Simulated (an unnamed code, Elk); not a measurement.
## Second-order optical response of Te2Mo (model structure)

Wanted: χ(2) of Te2Mo (model structure) below and across the gap. The structure is a model built here, which may or may not match a known phase. The cell is first relaxed with the unnamed code.

Main program and level: Elk 11.2.3 (patched build); DFT, PBE, all-electron APW+lo, Dirac cores, scalar-relativistic bands, independent-particle optical response without local fields.

**1. The starting structure**

The cell holds 3 atoms: 2 Te and 1 Mo. Cell: a = 3.594 Å, b = 3.594 Å, c = 30.959 Å, α = 90.0°, β = 90.0°, γ = 120.0°. All Se replaced by Te in a single layer of MoSe2. Vacuum lies along c. The height across the vacuum is the one that the program set for its solve, not the one typed.

**2. Relaxation**

The structure was built or cut out here, so it is relaxed before any spectrum is computed.

This step: DFT, PBE, plane-wave PAW, default files, scalar-relativistic, relaxation (unnamed code).

Contents of input.yaml:

```yaml
crystal:
  lattice:
    - [3.5941655863, -2.9e-09, 0.0]
    - [-1.7970827907, 3.1126387046, 0.0]
    - [0.0, 0.0, 19.30763106]
  atoms:
    - { symbol: Te, position: [0.3333333333, 0.6666666667, 0.59274755] }
    - { symbol: Te, position: [0.3333333333, 0.6666666667, 0.40734783] }
    - { symbol: Mo, position: [0.0, 0.0, 0.50004769] }
  periodic: [true, true, false]
kpoints:
  mp_grid: { grid: [7, 7, 1] }
scf:
  occupations: { method: fermi_dirac, width: 0.05 }
hamiltonian:
  xc: pbe
output:
  forces: true
  stress: true
relax:
  f_tol: 0.02
  max_steps: 50
  cell: {}
```

Run with:

```
dft run input.yaml --threads 4 --pin off --max-ram 8192MiB --backend cpu --events-out ev --progress --plain --runs-dir out
```

Numbers of over 12 decimals in the logs are rounded to 6 here.

Output:

```text
[...]
cell:  # Å, volume = 338.8154 Å³
    - [3.554848, -2.833172232566534e-9, 0.0]
    - [-1.777424, 3.078588, 0.0]
    - [0.0, 0.0, 30.959259]
  atoms:
    - { symbol: Te, position: [0.333333, 0.666667, 0.370251] }
    - { symbol: Te, position: [0.333333, 0.666667, 0.253455] }
    - { symbol: Mo, position: [4.1119371297970696e-18, 3.2895497025451866e-17, 0.311853] }
[key lines of the parts left out:]
SCF converged after 6 iterations
Free energy (F): -18916.729028 eV
Fermi energy:    -4.319037 eV
P = ½ c Tr σ = 0.0075 N/m
```

The job ended after 7.2 s (4 threads of Arm Neoverse V2, shared host; peak memory 0.61 GiB).

With the open boundary the program solves in a cell lengthened to 31.0 Å along the normal; volumes below are of that cell.

Step by step:

| step | energy less that of the first step (eV) | largest force component (eV/Å) | volume (Å³) |
| --- | --- | --- | --- |
| 1 | 0.0000 | 0.0505 | 346.35 |
| 2 | -0.0040 | 0.2303 | 336.80 |
| 3 | -0.0087 | 0.0131 | 338.65 |
| 4 | -0.0087 | 0.0003 | 338.82 |
| 5* | -0.0084 | 0.0003 | 338.82 |

Relaxation steps marked * repeat the geometry before them on a plane-wave basis chosen anew for their cell, so energy and pressure can jump there.

Forces are held to the 12 operations that the run works with; a distortion that breaks them can't arise in this run.

| cell as run | before | after | change |
| --- | --- | --- | --- |
| a (Å) | 3.594 | 3.555 | -1.1 % |
| b (Å) | 3.594 | 3.555 | -1.1 % |

The atoms that moved most (Å, along periodic axes as changes of fractional coordinates times the final cell, across vacuum about the mean position):

| atom | dx | dy | dz | length |
| --- | --- | --- | --- | --- |
| Te2 | 0.000 | 0.000 | -0.018 | 0.018 |
| Te1 | 0.000 | 0.000 | 0.018 | 0.018 |

The relaxed structure:

```xyz
3
Lattice="3.5548 0.0000 0.0000 -1.7774 3.0786 0.0000 0.0000 0.0000 30.9593" Properties=species:S:1:pos:R:3
Te    0.0000    2.0524   11.4627
Te    0.0000    2.0524    7.8468
Mo    0.0000    0.0000    9.6547
```

The relaxation ends with a largest force component of 3.4e-4 eV/Å.

**3. Ground state**

First the ground state: is it a metal or has it a gap?

This step: DFT, PBE, all-electron APW+lo, Dirac cores, scalar-relativistic bands, ground state (Elk 11.2.3 (patched build)).

The cell differs from the one that the last finished run ended in (c 30.959 → 19.308 Å).

Contents of elk.in:

```
tasks
  0
  120

xctype
  20

nempty
  30

lorbcnd
  .true.

rgkmax
  7.0

swidth
  0.0018375

maxscl
  100

epsengy
  1e-05

sppath
  './'

avec
  6.717688604839 -0.000000005373 0.000000000000
  -3.358844297766 5.817688989191 0.000000000000
  0.000000000000 0.000000000000 36.486134818718

atoms
  2
  'Te.in'
  2
  0.333333333333 0.666666666667 0.593638916900   0.000 0.000 0.000
  0.333333333333 0.666666666667 0.406361083100   0.000 0.000 0.000
  'Mo.in'
  1
  0.000000000000 0.000000000000 0.500000000000   0.000 0.000 0.000

ngridk
  18 18 1
```

Run with:

```
OMP_NUM_THREADS=4 elk
```

Output:

```text
┌─────────────────────────┐
│ Elk code version 11.2.3 │
└─────────────────────────┘

All units are atomic (Hartree, Bohr, etc.)

┌─────────────────────────────────────────────────┐
│ Ground-state run starting from atomic densities │
└─────────────────────────────────────────────────┘

Lattice vectors :
   6.717688605     -0.5373000000E-08   0.000000000
  -3.358844298       5.817688989       0.000000000
   0.000000000       0.000000000       36.48613482

Reciprocal lattice vectors :
  0.9353195243      0.5400069781      -0.000000000
[...]
muffin-tins (core leakage)
  species : 1 (Te)
[...]
atom 2                    :    49.91585800     (  0.5056609330E-03)
  species : 2 (Mo)
   atom 1                    :    40.34088589     (  0.9374211984E-07)
 total in muffin-tins        :    140.1726019
 total calculated charge     :    145.9972743
 total charge                :    146.0000000
 error                       :   0.2725673591E-02

┌──────────────────────────────┐
│ Self-consistent loop stopped │
└──────────────────────────────┘

Warning : core states of species 1 leak from the muffin-tin :   0.5056609330E-03

Wrote STATE.OUT
[key lines of the parts left out:]
total energy                :     -17643.415604179
```

Read-outs, printed or worked out from the files:

- total energy: -17643 Ha
- Fermi energy: 0.01730 eV
- DOS at the Fermi level: 3.06e-5 states/eV/cell
- gap on the k-mesh: 1.078 eV
- direct gap on the mesh: 1.078 eV

There is a gap, 1.08 eV on this mesh (points off the mesh can give less).

**4. Independent particles**

With the density converged, the vertical transitions are summed over the zone.

This step: DFT, PBE, all-electron APW+lo, Dirac cores, scalar-relativistic bands, independent-particle optical response without local fields (Elk 11.2.3 (patched build)).

Changes to elk.in since step 3:

```diff
@@ -1,4 +1,7 @@
 tasks
-  0
-  120
+  121
+
+optcomp
+  1 1
+  3 3
 
@@ -17,9 +20,7 @@
 swidth
-  0.0018375
+  0.0073499
 
-maxscl
-  100
-
-epsengy
-  1e-05
+wplot
+  400 100 0
+  0.0 0.55124
```

Run with:

```
OMP_NUM_THREADS=4 elk
```

Output:

```text
┌─────────────────────────────────┐
│ Elk code version 11.2.3 started │
└─────────────────────────────────┘

Info(readinput): the functional depends on the density's gradient
 muffin-tin radial points multiplied by    2.00000
 (not where nrmtscf is given)

┌────────────────────┐
│ Current task : 121 │
└────────────────────┘
Info(checkmt): changed muffin-tin radius of species 1 (Te) from   2.6000 to   2.5593
Info(checkmt): changed muffin-tin radius of species 2 (Mo) from   2.6000 to   2.5593

Info(findsymcrys): atomic basis shift (lattice) :
   0.000000000       0.000000000      0.5000000000
See GEOMETRY.OUT for new atomic positions

Info(dielectric):
 dielectric tensor written to EPSILON_ij.OUT
 optical conductivity written to SIGMA_ij.OUT
 for components
  i = 1, j = 1
  i = 3, j = 3

┌──────────────────┐
│ Elk code stopped │
└──────────────────┘
```

This step gave:

- static polarisability along x: 10.88 Å

The absorbance of the free sheet, E ∥ x has structure finer than the step of the table below, so its rows give means over 0.5 eV, whole bins alone (the curve runs from 0 to 15.0 eV). Peaks (eV: height): 3.15: 18.9, 4.88: 18.6, 8.55: 17.2.

Sum at mesh points, not converged in k; values under the direct gap are tails of Lorentzian lines. The absorbance of the free sheet, E ∥ x by photon energy; means over each step:

photon energy (eV), absorbance of the free sheet, E ∥ x (%) and a bar:
```
      0.5        0.2 
      1.0        1.8 ###
      1.5        6.9 ###########
      2.0       10.7 #################
      2.5       13.2 ######################
      3.0       18.3 ##############################
      3.5       18.2 ##############################
      4.0       16.1 ##########################
      4.5       17.1 ############################
      5.0       16.8 ###########################
      5.5        9.9 ################
      6.0        7.8 #############
      6.5        7.5 ############
      7.0        7.5 ############
      7.5        9.5 ###############
      8.0       13.5 ######################
      8.5       16.7 ###########################
      9.0       14.3 #######################
      9.5       12.5 ####################
     10.0       10.3 #################
     10.5        8.6 ##############
     11.0        8.8 ##############
     11.5        7.1 ###########
     12.0        7.5 ############
     12.5        7.2 ############
     13.0        6.2 ##########
     13.5        5.6 #########
     14.0        5.0 ########
     14.5        4.6 #######
```

**5. Second-harmonic generation**

χ(2) couples two photons to one and vanishes in a crystal with a centre of inversion.

This step: DFT, PBE, all-electron APW+lo, Dirac cores, scalar-relativistic bands, independent-particle second-harmonic generation (Elk 11.2.3 (patched build)).

Changes to elk.in since step 4:

```diff
@@ -1,7 +1,8 @@
 tasks
-  121
+  125
 
 optcomp
-  1 1
-  3 3
+  1 1 2
+  1 1 3
+  3 1 1
 
@@ -20,7 +21,7 @@
 swidth
-  0.0073499
+  0.0018375
 
 wplot
-  400 100 0
-  0.0 0.55124
+  240 100 0
+  0.0 0.2205
```

Run with:

```
OMP_NUM_THREADS=4 elk
```

Output:

```text
┌─────────────────────────────────┐
│ Elk code version 11.2.3 started │
└─────────────────────────────────┘

Info(readinput): the functional depends on the density's gradient
 muffin-tin radial points multiplied by    2.00000
 (not where nrmtscf is given)

Info(elk): several copies of Elk may be running in this path
(this could be intentional, or result from a previous crash,
 or arise from an incorrect MPI compilation)

┌────────────────────┐
│ Current task : 125 │
└────────────────────┘
Info(checkmt): changed muffin-tin radius of species 1 (Te) from   2.6000 to   2.5593
[...]
0.000000000       0.000000000      0.5000000000
See GEOMETRY.OUT for new atomic positions

Info(nonlinopt):
 Following the convention in Phys. Rev. B 48, 11705 (1993) and
 Phys. Rev. B 53, 10751 (1996), the second-order response
 functions χ_II(-2ω;ω,ω), η_II(-2ω;ω,ω) and i/2ω σ_II(-2ω;ω,ω)
 were written to the files CHI_II_2WWW_abc.OUT,
 ETA_II_2WWW_abc.OUT and SIGMA_II_2WWW_abc.OUT, respectively

 The total second-order response function χ(-2ω;ω,ω) was
 written to the file CHI_2WWW_abc.OUT

 This was done for Cartesian components :
  a = 1, b = 1, c = 2
  a = 1, b = 1, c = 3
  a = 3, b = 1, c = 1

┌──────────────────┐
│ Elk code stopped │
└──────────────────┘
```

This step gave:

| Property | Result |
| --- | --- |
| largest chi(2) component at low energy | 93.91 nm pm/V |
| largest chi(2) at a resonance | 947.8 nm pm/V |

Sum at mesh points, not converged in k. Table of |χ(2)(−2ω;ω,ω)| by pump photon energy; values in nm pm/V:

| pump photon energy (eV) | xxy | xxz | zxx |
| --- | --- | --- | --- |
| 0.2 | 112 | 1.9e-5 | 5.8e-5 |
| 0.4 | 217 | 3.6e-5 | 8.2e-5 |
| 0.6 | 679 | 1.4e-4 | 2.1e-4 |
| 0.8 | 303 | 2.7e-4 | 8.0e-5 |
| 1.0 | 748 | 2.3e-4 | 2.4e-4 |
| 1.2 | 938 | 3.1e-4 | 3.2e-4 |
| 1.4 | 296 | 2.3e-4 | 6.2e-4 |
| 1.6 | 329 | 2.1e-4 | 4.6e-4 |
| 1.8 | 727 | 7.5e-5 | 6.5e-4 |
| 2.0 | 594 | 1.5e-4 | 2.3e-4 |
| 2.2 | 776 | 1.9e-4 | 1.2e-4 |
| 2.4 | 597 | 4.0e-4 | 1.4e-4 |
| 2.6 | 336 | 1.5e-4 | 2.8e-4 |
| 2.8 | 452 | 7.8e-5 | 7.5e-4 |
| 3.0 | 213 | 1.8e-4 | 5.6e-4 |
| 3.2 | 135 | 2.4e-4 | 4.9e-4 |
| 3.4 | 134 | 9.5e-5 | 2.8e-4 |
| 3.6 | 218 | 7.5e-5 | 1.8e-4 |
| 3.8 | 157 | 1.1e-4 | 2.1e-4 |
| 4.0 | 191 | 1.8e-4 | 3.5e-4 |
| 4.2 | 31.7 | 1.5e-4 | 4.6e-4 |
| 4.4 | 217 | 1.7e-4 | 2.8e-4 |
| 4.6 | 178 | 1.4e-4 | 2.3e-5 |
| 4.8 | 177 | 1.6e-4 | 2.6e-4 |
| 5.0 | 100 | 1.2e-4 | 2.2e-4 |
| 5.2 | 106 | 3.2e-5 | 1.9e-4 |
| 5.4 | 26.2 | 7.4e-5 | 1.9e-4 |
| 5.6 | 26.3 | 1.2e-4 | 2.1e-4 |
| 5.8 | 42.9 | 8.6e-5 | 7.9e-5 |

**6. Results**

```yaml
static_polarisability_along_x: 10.9 Å
largest_chi_2_component_at_low_energy_second_harmonic_generation_xxy: 93.9 nm pm/V
```

**Reading.** The largest component at low energy is 93.9 nm pm/V; the highest resonance of the components run reaches 948 nm pm/V on the program's fine grid, a height that hangs on mesh and broadening. Excitons and phonon-assisted transitions are missing, and so are local fields; PBE gaps are as a rule too small, which pulls the onset down and the polarisability up. Spin-orbit coupling is left out although heavy atoms are present. In the base run the cell is 19.3 Å high, and the in-plane polarisability is (ε − 1) times that height over 4π; a run in another cell uses its own height. In the base run the sum runs over mesh points 0.11 Å⁻¹ apart with no interpolation, so peaks are partly noise of the mesh; over so small a direct gap single mesh points weigh heavily, so ε∞, n and their changes from run to run can be far off. These are independent-particle sums without local fields or excitons, and a gap that is too small makes χ(2) too large. The scripts print values over the cell's volume; the tables give them times the cell height, 1.93 nm. Besides steps told in other documents, this task had 3 steps that ran out of time; those not told in a step above aren't shown.

[Machine, clock and banner lines and Python warnings are left out of the logs.]

[Logs are printed without paths, hosts, clocks, repeated set-up lines and the standing remarks that a program may print on its own settings, such as how far it seeks lower states.]

[Hosts, paths, dates, database ids (printed as entryN), source tags and the programs' standing remarks are cut or masked in the printed files.]
